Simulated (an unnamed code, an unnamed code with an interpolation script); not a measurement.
Rows from a G0W0 calculation on Ge3N4 (I-43d) (unnamed code; G0W0 on LDA, plane waves, PAW; 4×4×4 mesh, 1198 empty bands, screening to 220 eV), in eV. Spin-orbit coupling is left out.

| row | k | band | start | Σx | Σc at the solution | Vxc |
| --- | --- | --- | --- | --- | --- | --- |
| A | (0.000, 0.000, -0.500) | v1 | 9.671 | -22.281 | 3.275 | -18.347 |
| B | Γ | c2 | 12.568 | -11.178 | -4.441 | -16.375 |
| C | (0.000, 0.000, -0.500) | c1 | 13.320 | -12.168 | -4.750 | -17.756 |
| D | Γ | v1 | 9.642 | -22.247 | 3.423 | -18.139 |
| E | Γ | v2 | 9.599 | -22.204 | 3.122 | -18.445 |
| F | Γ | c1 | 11.286 | -13.378 | -4.139 | -18.181 |

Question: Give the quasiparticle energies and the shift of each level.

The quasiparticle equation reads E = start + Σx + Σc(E) − Vxc.

| row | E (eV) | shift (eV) |
| --- | --- | --- |
| A | 9.011 | −0.659 |
| B | 13.323 | +0.756 |
| C | 14.158 | +0.838 |
| D | 8.956 | −0.686 |
| E | 8.962 | −0.637 |
| F | 11.950 | +0.664 |

Limits: not at the basis limit; no spin-orbit coupling.

Run time: 82 s on 1 × NVIDIA GB200 (shared by up to 2 runs) with 16 threads of Arm Neoverse V2, shared host (unnamed code, G0W0, LDA, Ge3N4, 14 atoms, k-mesh 4×4×4, cutoff 420 eV, 1198 empty bands, screening cutoff 220 eV, contour deformation).

[Runs of the session that timed out or met a known fault of the program may be left out.]

[Hosts, paths, dates, database ids (printed as entryN), source tags and the programs' standing remarks are cut or masked in the printed files.]
